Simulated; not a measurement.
## ZrVF6: unfolded bands

How much of the parent's band structure survives the superstructure in ZrVF6?

Calculated with an electronic-structure code; DFT, LDA+U, plane-wave PAW, default files, scalar-relativistic.

## (1) The structure

The structure is cubic, space group Fm-3m (No. 225). Conventional cell: a = 8.121 Å, b = 8.121 Å, c = 8.121 Å, α = 90.00°, β = 90.00°, γ = 90.00°. Nearest to Zr lie 6 F at 2.00 Å. Nearest to V lie 6 F at 2.06 Å. F has 1 Zr at 2.00 Å and 1 V at 2.06 Å nearest. Farther neighbours and most contacts between anions are not listed.

## (2) Unfolding onto the small cell

The supercell folds the bands of 2 small cells together. Projecting each state on the small cell's wave vectors undoes that and gives the initial-state part of what angle-resolved photoemission maps, without matrix elements.

Input file input.yaml:

```yaml
crystal:
  lattice:
    - [0.0, 4.0605, 4.0605]
    - [4.0605, 0.0, 4.0605]
    - [4.0605, 4.0605, 0.0]
  atoms:
    - { symbol: Zr, position: [0.0, 0.0, 0.0] }
    - { symbol: V, position: [0.5, 0.5, 0.5], spin: 2.0 }
    - { symbol: F, position: [0.75425, 0.75425, 0.24575] }
    - { symbol: F, position: [0.24575, 0.24575, 0.75425] }
    - { symbol: F, position: [0.75425, 0.24575, 0.24575] }
    - { symbol: F, position: [0.75425, 0.24575, 0.75425] }
    - { symbol: F, position: [0.24575, 0.75425, 0.75425] }
    - { symbol: F, position: [0.24575, 0.75425, 0.24575] }
magnetization:
  spin_polarized: true
kpoints:
  mp_grid: { grid: [6, 6, 6] }
  band_path:
    path:
      - [[0.0, 0.0, 0.0], [0.5, 0.0, 0.5], [0.625, 0.25, 0.625]]
      - [[0.375, 0.375, 0.75], [0.0, 0.0, 0.0], [0.5, 0.5, 0.5], [0.5, 0.25, 0.75], [0.5, 0.0, 0.5]]
    npoints: 8
scf:
  occupations: { method: fermi_dirac, width: 0.02 }
  n_extra_bands: 10
hamiltonian:
  xc: lda
  pseudopotentials: { kind: paw }
  hubbard: [{ species: V, l: d, u_eff: 3.25 }]
output:
  forces: true
  stress: true
  dos:
    projected: true
    de: 0.05
    e_range: [-30, 12]
    nscf_kmesh: { grid: [8, 8, 8] }
  fatbands: true
  eigenstates:
    kpoints:
      - [0.0, 0.0, 0.0]
      - [0.0625, 0.0, 0.0625]
      - [0.125, 0.0, 0.125]
      - [0.1875, 0.0, 0.1875]
      - [0.25, 0.0, 0.25]
      - [0.3125, 0.0, 0.3125]
      # [... 45 more points ...]
      - [-0.375, -0.375, 0.0]
      - [-0.4375, -0.4375, 0.0]
    e_range: [-12.0, 8.0]
    unfold: { supercell_matrix: [[0, 1, 1], [1, 0, 1], [1, 1, 0]] }
```

Launch:

```bash
$ dft run input.yaml --threads 4 --pin off --max-ram 8192MiB --backend cpu --events-out ev --progress --plain --runs-dir out
```

Numbers of over 12 decimals in the logs are rounded to 6 here.

What it wrote:

```text
Zr: projections on atomic orbitals take those of the free atom [Ar 3d10] 4s2 4p6 4d2 5s2, of charge +0.00 (hamiltonian.pseudopotentials.projection_atoms); the dataset's partial waves leave at most 4.4e-6 of an orbital's norm unspanned inside its sphere
V: projections on atomic orbitals take those of the free atom [Ne] 3s2 3p6 3d3 4s2, of charge +0.00 (hamiltonian.pseudopotentials.projection_atoms); the dataset's partial waves leave at most 5.8e-7 of an orbital's norm unspanned inside its sphere
F: projections on atomic orbitals take those of the free atom [He] 2s2 2p5, of charge +0.00 (hamiltonian.pseudopotentials.projection_atoms); the dataset's partial waves leave at most 1.6e-8 of an orbital's norm unspanned inside its sphere
scf.n_extra_bands = 10 over 34 filled bands (N_el = 67.0): the run solves 44 bands
Engine: dft, x86_64-unknown-linux-gnu
Pseudopotentials: kind: paw
Pseudopotential: Zr, paw, valence charge 12, recommended cutoff 420 eV (normal), Zr.paw
Pseudopotential: V, paw, valence charge 13, recommended cutoff 420 eV (normal), V.paw
Pseudopotential: F, paw, valence charge 7, recommended cutoff 420 eV (normal), F.paw
Functional definition: SPW92
  exchange = slater_x
  correlation = pw_c
Crystal: 8 atoms, lattice volume = 133.896 Å³
Basis set: ecut = 420 eV, 2685 PW (Γ)
Bands: 44, of which v1, the nominal top of the filled ones, is band 34 counted from 1 (33 counted from 0)
Symmetry: 48 space group operations
Space group: Fm-3m (ITA 225), of the structure as read, at distance tolerance 5.1e-5 Å
Magnetic group: BNS 225.116 (UNI 1618), of the structure as read, at distance tolerance 5.1e-5 Å
k-points: 16 of 216
Non-local potential: Zr, projectors of the file, l = 0: 3, l = 1: 2, l = 2: 2, l = 3: 2
Non-local potential: V, projectors of the file, l = 0: 3, l = 1: 2, l = 2: 3, l = 3: 1
Non-local potential: F, projectors of the file, l = 0: 2, l = 1: 2, l = 2: 1
PAW form: soft (Blöchl's): semilocal exchange-correlation on the pseudo side does not see the compensation charge
PAW frozen core: Zr, regenerated for the run's functional, and the local potential with it (the file was generated under x = pbe(κ = 0.804, μ = 0.219515), c = pbe(β = 0.066725))
PAW frozen core: V, regenerated for the run's functional, and the local potential with it (the file was generated under x = pbe(κ = 0.804, μ = 0.219515), c = pbe(β = 0.066725))
PAW frozen core: F, regenerated for the run's functional, and the local potential with it (the file was generated under x = pbe(κ = 0.804, μ = 0.219515), c = pbe(β = 0.066725))
PAW one-centre angular grid: Zr, 590 points (default); XC on 64 Gauss nodes
PAW one-centre angular grid: V, 590 points (default); XC on 64 Gauss nodes
PAW one-centre angular grid: F, 110 points (default); XC on 64 Gauss nodes
Initial density: superposition of atomic densities (chi_scale 0.1, normalization cell, long waves kept (reshape's long-wave potential 0.01 eV rms))
Starting moments: Σ|m| = 2 μB on 1 of 8 sites
Initial wavefunctions: pseudopotential atomic-orbital guess
Functional: x = slater, c = lda
SCF iter   1: F=—  HF=-11715.383889 eV  |F-HF|=—  |Δ(HF+E_count)|=         —  Δρ=1.19e-1 (↑1.19e-1 ↓6.95e-2)  dr2=4.95e1  dr2_m=1.41e0  M=3.000 μB ∫|m|=3.427 μB  β_m=1.00  ethr=3.10e-3  ⟨swp⟩=6.1  Hψ=5117  notcnv=0
preconditioner: auto → Resta (q_TF=auto, 2.431 Å⁻¹)  ε∞=5.0  [insulator: Δε(μ)=0.330 eV  Ē_g=11.525 eV  σ=0.020 eV  W_gap=0.59  n_scr=26 (ndim 8)  ℏωp=22.9 eV  f_vac=0.214  D(μ)=2.61/eV (n_scr^D=14)  ε∞_Penn≈5.0]
spin=Collinear: Resta preconditioning applied to the charge; magnetization (m = ρ↑ − ρ↓) channel mixes plain (no charge-response kernel on spin).
SCF iter   2: F=—  HF=-11707.906217 eV  |F-HF|=—  |Δ(HF+E_count)|=    7.48e0  Δρ=2.71e-2 (↑2.71e-2 ↓1.72e-2)  dr2=2.69e0  dr2_m=1.22e-1  M=3.000 μB ∫|m|=3.159 μB  β_m=1.00  ethr=3.10e-3  ⟨swp⟩=3.4  Hψ=3253  notcnv=0  defer=115
SCF iter   3: F=—  HF=-11708.109701 eV  |F-HF|=—  |Δ(HF+E_count)|=   2.03e-1  Δρ=1.62e-2 (↑1.62e-2 ↓1.19e-2)  dr2=1.27e0  dr2_m=1.45e-2  M=3.000 μB ∫|m|=3.133 μB  β_m=1.00  ethr=3.10e-3  ⟨swp⟩=2.4  Hψ=1767  notcnv=0  defer=115
SCF iter   4: F=—  HF=-11708.029905 eV  |F-HF|=—  |Δ(HF+E_count)|=   7.98e-2  Δρ=7.19e-3 (↑7.19e-3 ↓4.20e-3)  dr2=1.16e-1  dr2_m=8.34e-3  M=3.000 μB ∫|m|=3.106 μB  β_m=0.30  ethr=1.89e-3  ⟨swp⟩=3.3  Hψ=3163  notcnv=0  defer=110
Mixer restart at iter 4: flushing history
spin-set hold released at iteration 4 (site moments contracting): the magnetisation degrees of freedom join the quasi-Newton model from the next iteration; the mixer history was flushed
SCF iter   5: F=—  HF=-11708.196435 eV  |F-HF|=—  |Δ(HF+E_count)|=   1.67e-1  Δρ=4.70e-3 (↑4.70e-3 ↓2.91e-3)  dr2=7.04e-2  dr2_m=3.20e-3  M=3.000 μB ∫|m|=3.099 μB  β_m=0.65  ethr=1.73e-4  ⟨swp⟩=2.2  Hψ=1776  notcnv=0  defer=107
SCF iter   6: F=—  HF=-11708.372282 eV  |F-HF|=—  |Δ(HF+E_count)|=   1.76e-1  Δρ=1.25e-3 (↑1.20e-3 ↓1.25e-3)  dr2=1.04e-2  dr2_m=6.91e-5  M=3.000 μB ∫|m|=3.080 μB  β_m=0.66  ethr=1.05e-4  ⟨swp⟩=3.8  Hψ=2536  notcnv=0  defer=107
SCF iter   7: F=—  HF=-11708.373688 eV  |F-HF|=—  |Δ(HF+E_count)|=   1.41e-3  Δρ=5.37e-4 (↑5.37e-4 ↓4.87e-4)  dr2=3.79e-3  dr2_m=1.34e-5  M=3.000 μB ∫|m|=3.079 μB  β_m=0.83  ethr=1.56e-5  ⟨swp⟩=2.9  Hψ=2388  notcnv=0  defer=107
SCF iter   8: F=—  HF=-11708.376284 eV  |F-HF|=—  |Δ(HF+E_count)|=   2.60e-3  Δρ=4.83e-4 (↑4.83e-4 ↓3.55e-4)  dr2=7.84e-4  dr2_m=2.05e-5  M=3.000 μB ∫|m|=3.078 μB  β_m=0.72  ethr=5.65e-6  ⟨swp⟩=2.1  Hψ=2114  notcnv=0  defer=107
SCF iter   9: F=—  HF=-11708.376561 eV  |F-HF|=—  |Δ(HF+E_count)|=   2.77e-4  Δρ=7.25e-5 (↑7.25e-5 ↓6.36e-5)  dr2=2.66e-5  dr2_m=1.77e-6  M=3.000 μB ∫|m|=3.078 μB  β_m=0.80  ethr=1.17e-6  ⟨swp⟩=2.1  Hψ=2540  notcnv=0  defer=107
SCF iter  10: F=—  HF=-11708.376649 eV  |F-HF|=—  |Δ(HF+E_count)|=   8.80e-5  Δρ=2.39e-5 (↑2.31e-5 ↓2.39e-5)  dr2=2.45e-6  dr2_m=1.76e-7  M=3.000 μB ∫|m|=3.078 μB  β_m=0.90  ethr=3.96e-8  ⟨swp⟩=2.2  Hψ=1947  notcnv=0  defer=107
SCF iter  11: F=—  HF=-11708.376664 eV  |F-HF|=—  |Δ(HF+E_count)|=   1.48e-5  Δρ=6.61e-6 (↑6.61e-6 ↓5.28e-6)  dr2=2.41e-7  dr2_m=4.35e-9  M=3.000 μB ∫|m|=3.078 μB  β_m=0.95  ethr=3.66e-9  ⟨swp⟩=2.0  Hψ=1746  notcnv=0  defer=107
SCF iter  12: F=-11708.376665 eV  HF=-11708.376665 eV  |F-HF|=2.04e-8  |Δ(HF+E_count)|=   1.19e-6  Δρ=2.81e-6 (↑2.81e-6 ↓1.11e-6)  dr2=1.55e-8  dr2_m=1.45e-9  M=3.000 μB ∫|m|=3.078 μB  ethr=1.49e-10  ⟨swp⟩=11.0  Hψ=5781  notcnv=0
SCF 1 converged in 12 iterations: F = -11708.376665 eV  dr2 = 1.55e-8
  greatest PAW one-centre occupation: 0.999 electrons in one spin orbital (limit 2), on the V atom at site 1 (counted from 0), in its partial waves of l = 0
NSCF: frozen V_eff on 50 k-points
NSCF: frozen V_eff on 29 k-points
[...]
SCF converged after 12 iterations
Magnetization: 3.0000 μB (35.0000 up, 32.0000 down)
Absolute magnetization: 3.0799 μB (∫|ρ↑−ρ↓|, with the PAW one-centre terms)
Spin contamination: 0.0041 ħ² per cell (⟨S²⟩ above its minimum at these occupations)
Per-site moments (μB) at R_I (Å): [(0.021438, 0.823241), (2.218612, 0.851715), (0.00390801, 0.823241), (0.00390801, 0.823241), (0.00390801, 0.823241), (0.00390801, 0.823241), (0.00390801, 0.823241), (0.00390801, 0.823241)]
Free energy (F): -11708.376665 eV
Harris-Foulkes:  -11708.376665 eV  (|F-HF|=2.04e-8)
Internal energy: -11708.376665 eV  (E = F + TS)
E sigma→0 (E₀):  -11708.376665 eV
Fermi energy:    5.221022 eV
--- Per-component energies (eV) ---
  E_band       = -840.079680
  E_kinetic    = 1896.874140
  E_local      = -7364.051255  (includes V_loc(G=0)·N_el)
  E_nonlocal   = 499.776824
  E_hartree    = 2887.069859
  E_xc         = -753.010592
  E_vxc        = -955.074882  (∫ρ·V_xc dr)
  E_hubbard    = 0.812020  (on-site DFT+U / exact-exchange correction)
  E_vhub       = -4.003086  (the Hubbard potential's part of the band-sum identity)
  E_paw        = -5038.779427  (= ΣΔE_a)
  E_vpaw       = -687.750737  (= ΣTr[D̂ρ^β])
  E_aug_tail   = 0.012424  (compensation charges beyond the density's cutoff)
  E_ewald      = -3838.476718
  E_core_change = 1.396061  (= ΣΔE_core)
  E_smearing   = -0.000000  (= −TS)
  E_closure    = -0.000000  (closes the sum)
  Σ components = -11708.376665   (vs F -11708.376665, Δ=0.00e0)
--- Forces (eV/Å), atoms counted from 1 ---
  atom   1  Zr    -0.00000000     0.00000000     0.00000000
  atom   2  V      0.00000000     0.00000000    -0.00000000
  atom   3  F      0.00000000     0.00000000    -0.19651323
  atom   4  F      0.00000000    -0.00000000     0.19651323
  atom   5  F      0.19651323    -0.00000000     0.00000000
  atom   6  F     -0.00000000    -0.19651323     0.00000000
  atom   7  F     -0.19651323     0.00000000     0.00000000
  atom   8  F      0.00000000     0.19651323     0.00000000
  max |Σ_I F_I| component: 5.46e-17 eV/Å
--- Stress (GPa, compression-positive) ---
       -1.939065      -0.000000      -0.000000
       -0.000000      -1.939065      -0.000000
       -0.000000       0.000000      -1.939065
  P = ⅓ Tr σ = -1.9391 GPa (-19.391 kbar)
--- Band table (eV; the first three rows and the last of 32) ---
  k-point 0 ↑: bands = [... 30 lower, -0.4593, -0.4593, 3.4077, 3.4077, 3.4077, 7.0147, 7.0307, 7.0307, ... 6 higher]
  k-point 1 ↑: bands = [... 30 lower, -0.5182, -0.4988, 3.4884, 3.4957, 3.4957, 6.9688, 6.9905, 6.9905, ... 6 higher]
  k-point 2 ↑: bands = [... 30 lower, -0.6744, -0.6017, 3.6505, 3.6688, 3.6688, 6.8401, 6.9056, 6.9056, ... 6 higher]
  k-point 15 ↓: bands = [... 30 lower, -0.8280, -0.5436, 6.7477, 6.9311, 6.9878, 9.0816, 9.1551, 9.1700, ... 6 higher]
Occupation matrices written to <dir>
```

It took 12 s on 4 threads of Intel Xeon Platinum 8559C (Emerald Rapids), shared host; peak memory 0.86 GiB; 39 s of CPU time.

Numbers from this step:

```
free energy                                    : -11708.3767 eV
Fermi energy                                   : 5.221 eV
magnetization                                  : 3.000 μB
absolute magnetization                         : 3.080 μB
site moments                                   : 0.02144, 2.219, 0.003908, 0.003908, 0.003908, 0.003908, 0.003908, 0.003908 μB
symmetry operations                            : 48
pressure                                       : -1.939 GPa
gap on the k-mesh                              : 2.771 eV
zero of energy                                 : valence-band maximum
share of occupied states in no projected shell : 0.0033 of the occupied states in the window
gap on the path                                : 2.771 eV
least direct gap on the path                   : 2.810 eV
valence top on path                            : 0 eV
```

A(k,E), total, spin up over k along the path and E. Zero: valence-band maximum.

Ten even steps from '_' (0.03 eV⁻¹) to '@' (5.06 eV⁻¹), each cell a mean:
```
____________..::__......________..::--....--::____......____
______......::______..____________..________..::..__________
______..::..________..__________..____________..::__________
____....____________..::______..::..________________________
--==--::::::::::::::::::==--==--................::::......::
--::::::::::::::::::::::::--::::::----------::::::::------::
____________________________________________________________
____________________________________________________________
____________________________________________________________
------::::::::::..::::----------::::........::::::..........
____________________________________________________________
____________________________________________________________
____________________________________________________________
____________________________________________________________
--::::::::::::::::::::::::----::--==++++++++==::::==++==--::
@@@@@@%%%%####******##%%@@@@@@%%==::..____..::++%%--....--**
++++++******++========**++++++**##==::....::++****--..::++==
__..........::------::....__....::==++++++++==::..==**++----
______..__....::::::....________..--==++++==::....==++==--::
____________________________________________________________
____________________________________________________________
____________________________________________________________
```
Columns: k along the path (Å⁻¹) from 0 to 5.85 (not evenly spaced); rows upwards: E (eV) from -10.3 to 7.32.

A(k,E), total, spin dn over k along the path and E. Zero: valence-band maximum.

Values in eV⁻¹, 12 rows by 16 columns, each cell a mean:
```
0.17 0.50 0.62 1.13 0.48 0.80 0.30 0.16 0.57 1.15 0.58 0.97 1.19 0.57 0.65 0.41
1.47 1.68 2.05 1.57 1.56 1.71 1.56 1.46 1.70 1.38 1.35 1.33 1.59 1.75 1.34 1.48
1.01 0.99 0.73 0.70 0.61 0.74 1.07 0.99 0.95 0.47 0.21 0.36 0.68 0.48 0.32 0.56
1.05 0.63 0.48 0.34 0.30 0.35 0.81 1.08 0.55 0.35 0.41 0.37 0.37 0.45 0.37 0.30
0.07 0.06 0.05 0.05 0.04 0.05 0.06 0.07 0.05 0.04 0.04 0.04 0.05 0.05 0.04 0.04
0.05 0.05 0.04 0.04 0.04 0.04 0.05 0.05 0.04 0.04 0.04 0.04 0.04 0.04 0.04 0.04
0.08 0.08 0.07 0.07 0.07 0.07 0.08 0.08 0.07 0.07 0.08 0.07 0.07 0.08 0.07 0.07
0.50 0.41 0.37 0.52 0.65 0.54 0.46 0.51 0.49 0.97 1.40 1.13 0.51 0.88 1.19 0.71
4.29 4.15 4.05 3.27 2.92 3.26 4.11 4.30 3.65 1.72 0.77 1.32 3.15 2.47 1.18 2.59
0.91 1.00 0.99 1.51 1.57 1.59 1.10 0.90 1.48 2.62 2.66 2.63 1.66 1.76 2.58 1.77
0.12 0.26 0.39 0.49 0.64 0.40 0.16 0.12 0.20 0.46 0.88 0.66 0.48 0.65 0.79 0.69
0.04 0.04 0.05 0.05 0.06 0.05 0.04 0.03 0.04 0.06 0.07 0.06 0.05 0.06 0.06 0.06
```
Columns: k along the path (Å⁻¹) from 0 to 5.85 (not evenly spaced); rows upwards: E (eV) from -10.3 to 7.32.

Electronic bands along the path, in eV, zero at the valence-band maximum; # counts the bands kept:

| point | up #19 | up #20 | up #21 | up #22 | down #19 | down #20 | down #21 | down #22 |
| --- | --- | --- | --- | --- | --- | --- | --- | --- |
| Γ | -0.41 | -0.41 | -0.41 | 3.20 | 2.77 | 2.77 | 2.77 | 3.33 |
| halfway | -0.40 | -0.14 | -0.14 | 3.10 | 2.79 | 3.01 | 3.01 | 4.09 |
| X | -0.39 | 0.00 | 0.00 | 3.13 | 2.81 | 3.17 | 3.17 | 5.06 |
| halfway | -0.34 | -0.01 | 0.00 | 3.12 | 2.85 | 3.16 | 3.17 | 5.16 |
| U | -0.23 | -0.03 | -0.02 | 3.09 | 2.94 | 3.13 | 3.15 | 5.33 |
| jump to K | -0.23 | -0.03 | -0.02 | 3.09 | 2.94 | 3.13 | 3.15 | 5.33 |
| halfway | -0.23 | -0.21 | -0.12 | 3.05 | 2.92 | 2.95 | 3.01 | 4.22 |
| Γ | -0.41 | -0.41 | -0.41 | 3.20 | 2.77 | 2.77 | 2.77 | 3.33 |
| halfway | -0.25 | -0.23 | -0.23 | 3.09 | 2.89 | 2.93 | 2.93 | 3.96 |
| L | -0.08 | -0.06 | -0.06 | 2.96 | 3.01 | 3.09 | 3.09 | 5.26 |
| halfway | -0.10 | -0.10 | -0.03 | 3.02 | 3.03 | 3.06 | 3.13 | 5.31 |
| W | -0.13 | -0.13 | 0.00 | 3.10 | 3.03 | 3.03 | 3.17 | 5.34 |
| halfway | -0.30 | -0.02 | 0.00 | 3.10 | 2.88 | 3.14 | 3.17 | 5.20 |
| X | -0.39 | 0.00 | 0.00 | 3.13 | 2.81 | 3.17 | 3.17 | 5.06 |

Of the projections kept (Zr s, Zr d, V s, V d, F s, F p, not projected), the largest for each band there; the rest of the weight can lie on other orbitals:

| point | up #19 | up #20 | up #21 | up #22 | down #19 | down #20 | down #21 | down #22 |
| --- | --- | --- | --- | --- | --- | --- | --- | --- |
| Γ | V d 0.88 | V d 0.88 | V d 0.88 | Zr s 0.48 | Zr d 0.74 | Zr d 0.74 | Zr d 0.74 | Zr s 0.50 |
| X | V d 0.89 | V d 0.88 | V d 0.88 | Zr d 0.82 | Zr d 0.73 | Zr d 0.82 | Zr d 0.82 | V d 0.67 |
| U | V d 0.89 | V d 0.88 | V d 0.88 | Zr d 0.80 | Zr d 0.76 | Zr d 0.80 | Zr d 0.82 | V d 0.95 |
| K | V d 0.89 | V d 0.88 | V d 0.88 | Zr d 0.80 | Zr d 0.76 | Zr d 0.80 | Zr d 0.82 | V d 0.95 |
| Γ | V d 0.88 | V d 0.88 | V d 0.88 | Zr s 0.48 | Zr d 0.74 | Zr d 0.74 | Zr d 0.74 | Zr s 0.50 |
| L | V d 0.89 | V d 0.89 | V d 0.89 | Zr d 0.76 | Zr d 0.77 | Zr d 0.81 | Zr d 0.81 | V d 0.92 |

Peaks of A(k,E) at the labelled points: for each region the eleven nearest the zero at most, each over 6 % of that point's highest, and the highest may be left out; weight and spread sum the levels within three half widths or 0.3 eV, so near peaks share levels. Peaks of the spectral function:

| point | weight on | E (eV) | A (1/eV) | weight near the peak | rms spread of levels (eV) |
| --- | --- | --- | --- | --- | --- |
| Γ | total | -5.9 | 9.714 | 5.849 | 0.037 |
| Γ | total | -4.86 | 19.14 | 11.91 | 0.038 |
| Γ | total | -0.42 | 3.515 | 2.154 | 0 |
| Γ | total | 2.78 | 4.389 | 5.056 | 0.242 |
| Γ | total | 3.24 | 5.275 | 6.63 | 0.334 |
| Γ | total | 5.02 | 3.071 | 2.534 | 0.251 |
| Γ | total | 5.54 | 1.723 | 2.534 | 0.251 |
| X | total | -7.96 | 1.689 | 1.062 | 0.149 |
| X | total | -6.96 | 2.049 | 1.119 | 0.145 |
| X | total | -5.76 | 11.35 | 9.12 | 0.211 |
| X | total | -4.92 | 11.08 | 9.334 | 0.189 |
| X | total | -0.36 | 1.56 | 1.721 | 0.194 |
| X | total | -0.02 | 1.92 | 1.721 | 0.194 |
| X | total | 3.14 | 4.196 | 3.81 | 0.277 |
| X | total | 3.66 | 2.087 | 3.476 | 0.314 |
| X | total | 5.38 | 4.574 | 5.959 | 0.291 |
| X | total | 5.82 | 4.313 | 5.096 | 0.244 |
| M | total | -7.92 | 2.162 | 2.938 | 0.256 |
| M | total | -7.44 | 3.759 | 3.933 | 0.364 |
| M | total | -6.82 | 3.947 | 3.918 | 0.3 |
| M | total | -5.74 | 6.739 | 8.88 | 0.27 |
| M | total | -5.2 | 9.546 | 9.141 | 0.27 |
| M | total | -4.28 | 3.833 | 2.161 | 0.155 |
| M | total | 0 | 1.741 | 1.279 | 0.164 |
| M | total | 3.16 | 4.459 | 3.19 | 0.173 |
| M | total | 4 | 1.441 | 0.84 | 0.153 |
| M | total | 5.44 | 3.963 | 3.041 | 0.127 |
| R | total | -7.44 | 9.175 | 5.799 | 0.058 |
| R | total | -6.66 | 8.003 | 5.888 | 0.104 |
| R | total | -4.28 | 9.582 | 6.047 | 0.071 |
| R | total | -0.42 | 1.414 | 0.846 | 0 |
| R | total | 3.2 | 3.786 | 3.37 | 0.263 |
| R | total | 5.56 | 3.67 | 2.466 | 0.168 |
| R | total | 7.38 | 3.919 | 3.519 | 0.189 |

Edge weights, by row:

| state (among the solved points) | E (eV) | k1 | k2 | k3 | weight |
| --- | --- | --- | --- | --- | --- |
| valence top | 0 | 0 | 0 | 0.5 | 0.503 |
| valence top | 0 | 0.5 | 0.5 | 0 | 0.497 |
| conduction bottom | 2.771 | 0 | 0 | 0 | 0.729 |
| conduction bottom | 2.771 | 0.5 | 0.5 | 0.5 | 0.271 |

[end of part 1 of 2]

[Logs are printed without paths, hosts, clocks, repeated set-up lines and the standing remarks that a program may print on its own settings, such as how far it seeks lower states.]

[Hosts, paths, dates, database ids (printed as entryN), source tags and the programs' standing remarks are cut or masked in the printed files.]

[Maps of the electrostatic potential energy from the program leave out the sawtooth potential of an applied field or a dipole correction, so their vacuum need not be flat; work functions include it.]
